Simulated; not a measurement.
# Levels of theory for the phonons of TaC (Fm-3m), part 2 of 3

Which level is worth its cost for the vibrations of TaC (Fm-3m)?

DFT PBEsol, scalar-relativistic, plane waves, PAW; PAW set soft_1 (the session's first sound run).

So far. Step 3 (Relaxing to small forces for the phonons): The forces vanish by symmetry and the pressure is 0.000 GPa, within the tolerances set. The cell now holds 10.94 Å³/atom.

The database entry behind the starting cell differs from later determinations by our own check (0.1 to 0.3 % short, probably kX units), so it need not match the best structure at ambient conditions.

## (4) Phonons at this level, spin none, level PBEsol, PAW; PAW set soft 1

Phonons at the base level, against which the other rungs are read.

Contents of input.yaml:

```yaml
crystal:
  lattice:
    - [0.0, 2.219761389, 2.219761389]
    - [2.219761389, 0.0, 2.219761389]
    - [2.219761389, 2.219761389, 0.0]
  atoms:
    - { symbol: Ta, position: [0.0, 0.0, 0.0] }
    - { symbol: C, position: [0.5, 0.5, 0.5] }
kpoints:
  mp_grid: { grid: [16, 16, 16] }
hamiltonian:
  xc: pbesol
  pseudopotentials: { kind: paw, paw: { folder: soft_1 }, xc_functional: pbe }
scf:
  occupations: { method: methfessel_paxton, width: 0.2 }
output:
  eigenvalues: true
phonons:
  method: dfpt
```

On the command line:

```console
dft run input.yaml --threads 8 --pin off --max-ram 16384MiB --backend cpu --events-out ev --progress --plain --runs-dir out
```

Numbers of over 12 decimals in the logs are rounded to 6 here.

The log of the run:

```text
[...]
Crystal: 2 atoms, lattice volume = 21.875 Å³
Basis set: ecut = 420 eV, 411 PW (Γ), exchange–correlation on 48×48×48 points (8 copies of the dense FFT grid, shifted against one another)
Bands: 13, of which v1, the nominal top of the filled ones, is band 9 counted from 1 (8 counted from 0)
Symmetry: 48 space group operations
k-points: 349 of 4096 (irreducible under 8 space group operations, time reversal used)
[...]
SCF iter   1: F=—  HF=-10056.306503 eV  |F-HF|=—  |Δ(HF+E_count)|=         —  Δρ=1.03e-1  dr2=3.29e0  ethr=3.10e-3  ⟨swp⟩=5.0  Hψ=49225  notcnv=0
automatic band count: the SCF goes on with 17 bands, as 13 were too few: they end inside the smearing window of the response
[...]
SCF iter   2: F=—  HF=-10055.952414 eV  |F-HF|=—  |Δ(HF+E_count)|=   3.54e-1  S|Δr|=    0.00e0  Δρ=7.78e-2  dr2=1.88e0  ethr=3.10e-3  ⟨swp⟩=1.3  Hψ=8827  notcnv=0  defer=120
[...]
SCF iter   8: F=-10055.462641 eV  HF=-10055.462641 eV  |F-HF|=5.46e-12  |Δ(HF+E_count)|=  8.55e-11  S|Δr|=    0.00e0  Δρ=2.41e-7  dr2=7.42e-12  ethr=1.00e-12  ⟨swp⟩=9.4  Hψ=31429  notcnv=0
SCF 1 converged in 8 iterations: F = -10055.462641 eV  dr2 = 7.42e-12
[...]
DFPT response loops at Γ: preconditioner auto → Kerker (q_TF=auto, 2.616 Å⁻¹) (partly filled bands, converged f_vac=0.000); β = 1.00, the filter's whole step (`scf.mixing.beta` (0.50) is not read by the response loops under this deck's `scf.mixing.preconditioner`; to damp them name `kerker` or `kerker_dos`, under which they read `scf.mixing.beta`, and type it under 1.00, their step now; both keys bind the ground state too); Broyden in place of MSR1
SCF converged after 8 iterations
[...]
Free energy (F): -10055.462641 eV
[...]
Internal energy: -10055.465644 eV  (E = F + TS)
E sigma→0 (E₀):  -10055.463392 eV
Entropy (-TS):   0.003003 eV (1.502 meV/atom)
Fermi energy:    19.955783 eV
[...]
--- Band table (eV; the first three rows and the last of 349) ---
  k-point 0: bands = [... 5 lower, 18.6174, 18.6174, 18.6174, 19.5125, 19.5125, 19.5125, 20.6527, 20.6527, ... 4 higher]
  k-point 1: bands = [... 5 lower, 18.0206, 18.3709, 18.3709, 19.1317, 19.1317, 19.8725, 21.5025, 21.5025, ... 4 higher]
  k-point 2: bands = [... 5 lower, 16.9868, 17.5007, 17.5007, 19.2968, 19.2968, 20.2902, 22.8648, 22.8648, ... 4 higher]
  k-point 348: bands = [... 5 lower, 14.6482, 14.9674, 14.9674, 21.6224, 21.6224, 24.1827, 25.0306, 26.5321, ... 4 higher]
--- Phonons (Γ-DFPT): 2 representative perturbations + reference, on 349 of 4096 k-points (Σ response iterations 6) ---
  k mesh reduced under 8 symmetry operations, with k and −k counted as one. Each operation leaves every solved perturbation unchanged. A smaller set is not used because it would not reduce the number of displacements times k-points to solve
  ASR residual: 1.762e-4 → 0.000e0 eV/Å²; symmetrization residual: 4.322e-7 eV/Å²
  ASR residual per site (eV/Å²): 5.59e-5 1.76e-4
  Γ frequencies (cm⁻¹): 0.00 0.00 0.00 564.93 564.93 564.93
  non-analytic LO–TO correction: not included (Born effective charges unavailable; polar crystals: no LO–TO splitting at Γ)
```

Wall time 4.9 s (8 threads of AMD EPYC 7B13 (Zen 3), shared host); peak memory 0.67 GiB.

The column dr2 measures how far the density is from self-consistency, as an energy; F and HF (Harris–Foulkes) agree once it is small.

Numbers from this step:

```
sum-rule residual before enforcement                    : 1.76e-4 eV/Å²
point group                                             : m-3m
highest optical mode at the zone centre (no LO-TO term) : 564.9 cm⁻¹
lowest optical zone-centre mode                         : 564.9 cm⁻¹
```

Patterns of degenerate modes are one choice out of their space. The modes at Γ (shares of kinetic energy by element, %):

| mode | frequency (cm⁻¹) | symmetry | Ta % | C % |
| --- | --- | --- | --- | --- |
| 1 | 0.0 | acoustic | 94 | 6 |
| 2 | 0.0 | acoustic | 94 | 6 |
| 3 | 0.0 | acoustic | 94 | 6 |
| 4 | 564.9 | T1u | 6 | 94 |
| 5 | 564.9 | T1u | 6 | 94 |
| 6 | 564.9 | T1u | 6 | 94 |

Displacements in mode 4 (564.9 cm⁻¹), the largest set to 1:
```
Ta1  0.00  0.00 -0.07
C2   0.00  0.00  1.00
```

Acoustic zeros apart, the lowest mode solved is real, 565 cm⁻¹.

## (5) Relaxation at the next level, spin none, level LDA, PAW; PAW set soft 1

LDA is the simplest rung. It overbinds, so a smaller cell is to be expected. The cell is relaxed at this level first, starting from the base cell; the level goes from PBEsol, PAW; PAW set soft_1 to LDA, PAW; PAW set soft_1.

This step: DFT LDA, scalar-relativistic, plane waves, PAW; PAW set soft_1.

input.yaml, the sections that differ from step 4:

```yaml
hamiltonian:
  xc: lda
  pseudopotentials: { kind: paw, paw: { folder: soft_1 }, xc_functional: pbe }
output:
  forces: true
  stress: true
  eigenvalues: true
relax:
  adjacent_minimum: "off"
  f_tol: 0.001
  max_steps: 60
  cell: { stress_tol: 0.01 }
# crystal, kpoints, scf: as in step 4
# phonons: removed
```

The log of the run:

```text
[...]
Crystal: 2 atoms, lattice volume = 21.875 Å³
Basis set: ecut = 420 eV, 411 PW (Γ)
Bands: 13, of which v1, the nominal top of the filled ones, is band 9 counted from 1 (8 counted from 0)
Symmetry: 48 space group operations
[...]
k-points: 145 of 4096
[...]
k-point 144: bands = [... 5 lower, 14.7728, 15.1528, 15.1528, 21.8173, 21.8173, 24.4135, 25.3304, 26.9109]
--- Relaxed structure (5 steps of the walk, 5 accepted, 2 SCFs on fresh bases) ---
[...]
cell:  # Å, volume = 21.4966 Å³
    - [0, 2.206885, 2.206885]
    - [2.206885, 0, 2.206885]
    - [2.206885, 2.206885, 0]
  atoms:
    - { symbol: Ta, position: [0, 0, 0] }
    - { symbol: C, position: [0.5, 0.5, 0.5] }
[key lines of the parts left out:]
SCF converged after 4 iterations
Free energy (F): -9927.733795 eV
Fermi energy:    20.123744 eV
P = ⅓ Tr σ = -0.0001 GPa (-0.001 kbar)
```

Run time: 3 s. Hardware: 8 threads; peak memory 0.42 GiB.

The steps of the relaxation:

| step | energy less that of the first step (eV) | largest force component (eV/Å) | pressure (GPa) | volume (Å³) |
| --- | --- | --- | --- | --- |
| 1 | 0.0000 | 0.0000 | -6.06 | 21.88 |
| 2 | -0.0055 | 0.0000 | 3.75 | 21.28 |
| 3 | -0.0077 | 0.0000 | -0.10 | 21.50 |
| 4 | -0.0077 | 0.0000 | 0.00 | 21.50 |
| 5* | -0.0073 | 0.0000 | -0.03 | 21.50 |
| 6 | -0.0073 | 0.0000 | 0.00 | 21.50 |
| 7* | -0.0073 | 0.0000 | 0.00 | 21.50 |

Relaxation steps marked * repeat the geometry before them on a plane-wave basis chosen anew for their cell, so energy and pressure can jump there.

The run keeps the 48 symmetry operations that it works with, so distortions that break them were not tested.

| conventional cell, symmetrised | before | after | change |
| --- | --- | --- | --- |
| a (Å) | 4.440 | 4.414 | -0.6 % |
| b (Å) | 4.440 | 4.414 | -0.6 % |
| c (Å) | 4.440 | 4.414 | -0.6 % |
| volume (Å³/atom) | 10.94 | 10.75 | -1.7 % |

Final coordinates:

```cif
data_structure
_symmetry_space_group_name_H-M 'P 1'
_symmetry_Int_Tables_number 1
_cell_length_a 3.1210
_cell_length_b 3.1210
_cell_length_c 3.1210
_cell_angle_alpha 60.000
_cell_angle_beta 60.000
_cell_angle_gamma 60.000
_cell_volume 21.50
loop_
_atom_site_label
_atom_site_type_symbol
_atom_site_fract_x
_atom_site_fract_y
_atom_site_fract_z
_atom_site_occupancy
Ta1 Ta 0.00000 0.00000 0.00000 1
C2 C 0.50000 0.50000 0.50000 1
```

Numbers from this step:

| Item | Value |
| --- | --- |
| pressure | -6.72e-5 GPa |
| volume per atom | 10.75 Å³ |

The volume is 10.75 Å³/atom, -1.7 % against the base level.

The cell shrank by 1.7 % in volume.

## (6) Phonons at this level, spin none, level LDA, PAW; PAW set soft 1

Phonons at this level's own cell.

input.yaml, the sections that differ from step 5:

```yaml
crystal:
  lattice:
    - [0.0, 2.2068847573, 2.2068847573]
    - [2.2068847573, 0.0, 2.2068847573]
    - [2.2068847573, 2.2068847573, 0.0]
  atoms:
    - { symbol: Ta, position: [0.0, 0.0, 0.0] }
    - { symbol: C, position: [0.5, 0.5, 0.5] }
output:
  eigenvalues: true
phonons:
  method: dfpt
# kpoints, hamiltonian, scf: as in step 5
# relax: removed
```

The log of the run:

```text
[...]
Crystal: 2 atoms, lattice volume = 21.497 Å³
Basis set: ecut = 420 eV, 411 PW (Γ), exchange–correlation on 48×48×48 points (8 copies of the dense FFT grid, shifted against one another)
Bands: 13, of which v1, the nominal top of the filled ones, is band 9 counted from 1 (8 counted from 0)
Symmetry: 48 space group operations
k-points: 349 of 4096 (irreducible under 8 space group operations, time reversal used)
[...]
k-point 2: bands = [... 5 lower, 17.1363, 17.6392, 17.6392, 19.4451, 19.4451, 20.4795, 23.0826, 23.0826, ... 4 higher]
  k-point 348: bands = [... 5 lower, 14.7728, 15.1528, 15.1528, 21.8173, 21.8173, 24.4135, 25.3304, 26.9109, ... 4 higher]
[...]
ASR residual: 1.337e-4 → 0.000e0 eV/Å²; symmetrization residual: 7.077e-7 eV/Å²
  ASR residual per site (eV/Å²): 6.14e-5 1.34e-4
  Γ frequencies (cm⁻¹): 0.00 0.00 0.00 574.30 574.30 574.30
[...]
[key lines of the parts left out:]
SCF converged after 8 iterations
Free energy (F): -9927.733796 eV
Fermi energy:    20.123744 eV
```

The job ended after 4.8 s (8 threads; peak memory 0.65 GiB).

Patterns of degenerate modes are one choice out of their space. The modes at Γ (shares of kinetic energy by element, %):

| mode | frequency (cm⁻¹) | symmetry | Ta % | C % |
| --- | --- | --- | --- | --- |
| 1 | 0.0 | acoustic | 94 | 6 |
| 2 | 0.0 | acoustic | 94 | 6 |
| 3 | 0.0 | acoustic | 94 | 6 |
| 4 | 574.3 | T1u | 6 | 94 |
| 5 | 574.3 | T1u | 6 | 94 |
| 6 | 574.3 | T1u | 6 | 94 |

The highest optical mode at the zone centre (no LO-TO term) is 574.3 cm⁻¹, +9.4 cm⁻¹ against the base run, at a volume -1.7 % from the base.

## (7) Relaxation at the next level, spin none, level PBE, PAW; PAW set soft 1

PBE is the common GGA; it tends to give cells a little large. The cell is relaxed at this level first, starting from the base cell; the level goes from PBEsol, PAW; PAW set soft_1 to PBE, PAW; PAW set soft_1.

This step: DFT PBE, scalar-relativistic, plane waves, PAW; PAW set soft_1.

Contents of input.yaml:

```yaml
crystal:
  lattice:
    - [0.0, 2.219761389, 2.219761389]
    - [2.219761389, 0.0, 2.219761389]
    - [2.219761389, 2.219761389, 0.0]
  atoms:
    - { symbol: Ta, position: [0.0, 0.0, 0.0] }
    - { symbol: C, position: [0.5, 0.5, 0.5] }
kpoints:
  mp_grid: { grid: [16, 16, 16] }
hamiltonian:
  xc: pbe
  pseudopotentials: { kind: paw, paw: { folder: soft_1 } }
scf:
  occupations: { method: methfessel_paxton, width: 0.2 }
output:
  forces: true
  stress: true
  eigenvalues: true
relax:
  adjacent_minimum: "off"
  f_tol: 0.001
  max_steps: 60
  cell: { stress_tol: 0.01 }
```

The log of the run:

```text
[...]
Crystal: 2 atoms, lattice volume = 21.875 Å³
Basis set: ecut = 420 eV, 411 PW (Γ), exchange–correlation on 48×48×48 points (8 copies of the dense FFT grid, shifted against one another)
Bands: 13, of which v1, the nominal top of the filled ones, is band 9 counted from 1 (8 counted from 0)
Symmetry: 48 space group operations
[...]
k-points: 145 of 4096
[...]
k-point 144: bands = [... 5 lower, 14.3879, 14.6739, 14.6739, 21.2140, 21.2140, 23.6714, 24.5046, 25.8742]
--- Relaxed structure (5 steps of the walk, 5 accepted, 2 SCFs on fresh bases) ---
[...]
cell:  # Å, volume = 22.4087 Å³
    - [0, 2.237669, 2.237669]
    - [2.237669, 0, 2.237669]
    - [2.237669, 2.237669, 0]
  atoms:
    - { symbol: Ta, position: [0, 0, 0] }
    - { symbol: C, position: [0.5, 0.5, 0.5] }
[key lines of the parts left out:]
SCF converged after 4 iterations
Free energy (F): -10185.377584 eV
Fermi energy:    19.610323 eV
P = ⅓ Tr σ = 0.0001 GPa (0.001 kbar)
```

Elapsed: 3 s, on 8 threads; peak memory 0.44 GiB; 17 s of CPU time.

Step by step:

| step | energy less that of the first step (eV) | largest force component (eV/Å) | pressure (GPa) | volume (Å³) |
| --- | --- | --- | --- | --- |
| 1 | 0.0000 | 0.0000 | 8.23 | 21.88 |
| 2 | -0.0085 | 0.0000 | -4.15 | 22.70 |
| 3 | -0.0127 | 0.0000 | -0.16 | 22.42 |
| 4 | -0.0127 | 0.0000 | 0.00 | 22.41 |
| 5* | -0.0135 | 0.0000 | 0.03 | 22.41 |
| 6 | -0.0134 | 0.0000 | 0.00 | 22.41 |
| 7* | -0.0134 | 0.0000 | 0.00 | 22.41 |

Relaxation steps marked * repeat the geometry before them on a plane-wave basis chosen anew for their cell, so energy and pressure can jump there.

Forces are held to the 48 operations that the run works with; a distortion that breaks them can't arise in this run.

| conventional cell, symmetrised | before | after | change |
| --- | --- | --- | --- |
| a (Å) | 4.440 | 4.475 | +0.8 % |
| b (Å) | 4.440 | 4.475 | +0.8 % |
| c (Å) | 4.440 | 4.475 | +0.8 % |
| volume (Å³/atom) | 10.94 | 11.20 | +2.4 % |

Final coordinates:

```cif
data_structure
_symmetry_space_group_name_H-M 'P 1'
_symmetry_Int_Tables_number 1
_cell_length_a 3.1645
_cell_length_b 3.1645
_cell_length_c 3.1645
_cell_angle_alpha 60.000
_cell_angle_beta 60.000
_cell_angle_gamma 60.000
_cell_volume 22.41
loop_
_atom_site_label
_atom_site_type_symbol
_atom_site_fract_x
_atom_site_fract_y
_atom_site_fract_z
_atom_site_occupancy
Ta1 Ta 0.00000 0.00000 0.00000 1
C2 C 0.50000 0.50000 0.50000 1
```

The volume is 11.20 Å³/atom, +2.4 % against the base level.

## (8) Phonons at this level, spin none, level PBE, PAW; PAW set soft 1

Phonons at this level's own cell.

input.yaml, the sections that differ from step 7:

```yaml
crystal:
  lattice:
    - [0.0, 2.2376691418, 2.2376691418]
    - [2.2376691418, 0.0, 2.2376691418]
    - [2.2376691418, 2.2376691418, 0.0]
  atoms:
    - { symbol: Ta, position: [0.0, 0.0, 0.0] }
    - { symbol: C, position: [0.5, 0.5, 0.5] }
output:
  eigenvalues: true
phonons:
  method: dfpt
# kpoints, hamiltonian, scf: as in step 7
# relax: removed
```

The log of the run:

```text
[...]
Crystal: 2 atoms, lattice volume = 22.409 Å³
Basis set: ecut = 420 eV, 411 PW (Γ), exchange–correlation on 48×48×48 points (8 copies of the dense FFT grid, shifted against one another)
Bands: 13, of which v1, the nominal top of the filled ones, is band 9 counted from 1 (8 counted from 0)
Symmetry: 48 space group operations
k-points: 349 of 4096 (irreducible under 8 space group operations, time reversal used)
[...]
k-point 2: bands = [... 5 lower, 16.6909, 17.1938, 17.1938, 18.9788, 18.9788, 19.9106, 22.4180, 22.4180, ... 4 higher]
  k-point 348: bands = [... 5 lower, 14.3879, 14.6739, 14.6739, 21.2140, 21.2140, 23.6714, 24.5046, 25.8742, ... 4 higher]
[...]
ASR residual: 1.843e-5 → 0.000e0 eV/Å²; symmetrization residual: 5.050e-7 eV/Å²
  ASR residual per site (eV/Å²): 1.60e-6 1.84e-5
  Γ frequencies (cm⁻¹): 0.00 0.00 0.00 541.53 541.53 541.53
[...]
[key lines of the parts left out:]
SCF converged after 9 iterations
Free energy (F): -10185.377584 eV
Fermi energy:    19.610323 eV
```

Run time: 4.7 s. Hardware: 8 threads; peak memory 0.68 GiB; 27 s of CPU time.

Patterns of degenerate modes are one choice out of their space. The modes at Γ (shares of kinetic energy by element, %):

| mode | frequency (cm⁻¹) | symmetry | Ta % | C % |
| --- | --- | --- | --- | --- |
| 1 | 0.0 | acoustic | 94 | 6 |
| 2 | 0.0 | acoustic | 94 | 6 |
| 3 | 0.0 | acoustic | 94 | 6 |
| 4 | 541.5 | T1u | 6 | 94 |
| 5 | 541.5 | T1u | 6 | 94 |
| 6 | 541.5 | T1u | 6 | 94 |

The highest optical mode at the zone centre (no LO-TO term) is 541.5 cm⁻¹, -23.4 cm⁻¹ against the base run, at a volume +2.4 % from the base.

## (9) Relaxation at the next level, spin none, level PBE+D3(BJ), PAW; PAW set soft 1

PBE is the common GGA; it tends to give cells a little large. A dispersion correction is added, which pulls weakly bound parts together and so changes the cell and the soft modes. The cell is relaxed at this level first, starting from the base cell; the level goes from PBEsol, PAW; PAW set soft_1 to PBE+D3(BJ), PAW; PAW set soft_1. More than one thing changes, so a shift can't be laid on one alone.

This step: DFT PBE+D3(BJ), scalar-relativistic, plane waves, PAW; PAW set soft_1.

Contents of input.yaml:

```yaml
crystal:
  lattice:
    - [0.0, 2.219761389, 2.219761389]
    - [2.219761389, 0.0, 2.219761389]
    - [2.219761389, 2.219761389, 0.0]
  atoms:
    - { symbol: Ta, position: [0.0, 0.0, 0.0] }
    - { symbol: C, position: [0.5, 0.5, 0.5] }
kpoints:
  mp_grid: { grid: [16, 16, 16] }
hamiltonian:
  xc: pbe
  dispersion: d3bj
  pseudopotentials: { kind: paw, paw: { folder: soft_1 } }
scf:
  occupations: { method: methfessel_paxton, width: 0.2 }
output:
  forces: true
  stress: true
  eigenvalues: true
relax:
  adjacent_minimum: "off"
  f_tol: 0.001
  max_steps: 60
  cell: { stress_tol: 0.01 }
```

The log of the run:

```text
[...]
Crystal: 2 atoms, lattice volume = 21.875 Å³
Basis set: ecut = 420 eV, 411 PW (Γ), exchange–correlation on 48×48×48 points (8 copies of the dense FFT grid, shifted against one another)
Bands: 13, of which v1, the nominal top of the filled ones, is band 9 counted from 1 (8 counted from 0)
Symmetry: 48 space group operations
[...]
k-points: 145 of 4096
[...]
k-point 144: bands = [... 5 lower, 14.7471, 15.0634, 15.0634, 21.7012, 21.7012, 24.2538, 25.1235, 26.5531]
--- Relaxed structure (3 steps of the walk, 3 accepted, 1 SCFs on fresh bases) ---
[...]
cell:  # Å, volume = 21.9465 Å³
    - [0, 2.222177, 2.222177]
    - [2.222177, 0, 2.222177]
    - [2.222177, 2.222177, 0]
  atoms:
    - { symbol: Ta, position: [0, 0, 0] }
    - { symbol: C, position: [0.5, 0.5, 0.5] }
[key lines of the parts left out:]
SCF converged after 4 iterations
Free energy (F): -10186.294535 eV
Fermi energy:    20.054693 eV
P = ⅓ Tr σ = 0.0017 GPa (0.017 kbar)
```

The job ended after 1.8 s (8 threads; peak memory 0.43 GiB).

Relaxation path:

| step | energy less that of the first step (eV) | largest force component (eV/Å) | pressure (GPa) | volume (Å³) |
| --- | --- | --- | --- | --- |
| 1 | 0.0000 | 0.0000 | 1.12 | 21.88 |
| 2 | 0.0000 | 0.0000 | -0.61 | 21.99 |
| 3 | -0.0002 | 0.0000 | 0.00 | 21.95 |
| 4* | -0.0002 | 0.0000 | 0.00 | 21.95 |

Relaxation steps marked * repeat the geometry before them on a plane-wave basis chosen anew for their cell, so energy and pressure can jump there.

Forces are held to the 48 operations that the run works with; a distortion that breaks them can't arise in this run.

| conventional cell, symmetrised | before | after | change |
| --- | --- | --- | --- |
| a (Å) | 4.440 | 4.444 | +0.1 % |
| b (Å) | 4.440 | 4.444 | +0.1 % |
| c (Å) | 4.440 | 4.444 | +0.1 % |
| volume (Å³/atom) | 10.94 | 10.97 | +0.3 % |

The relaxed structure:

```cif
data_structure
_symmetry_space_group_name_H-M 'P 1'
_symmetry_Int_Tables_number 1
_cell_length_a 3.1426
_cell_length_b 3.1426
_cell_length_c 3.1426
_cell_angle_alpha 60.000
_cell_angle_beta 60.000
_cell_angle_gamma 60.000
_cell_volume 21.95
loop_
_atom_site_label
_atom_site_type_symbol
_atom_site_fract_x
_atom_site_fract_y
_atom_site_fract_z
_atom_site_occupancy
Ta1 Ta 0.00000 0.00000 0.00000 1
C2 C 0.50000 0.50000 0.50000 1
```

The volume is 10.97 Å³/atom, +0.3 % against the base level.

(Continued in part 3 of 3.)

[Logs are printed without paths, hosts, clocks, repeated set-up lines and the standing remarks that a program may print on its own settings, such as how far it seeks lower states.]

[Hosts, paths, dates, database ids (printed as entryN), source tags and the programs' standing remarks are cut or masked in the printed files.]
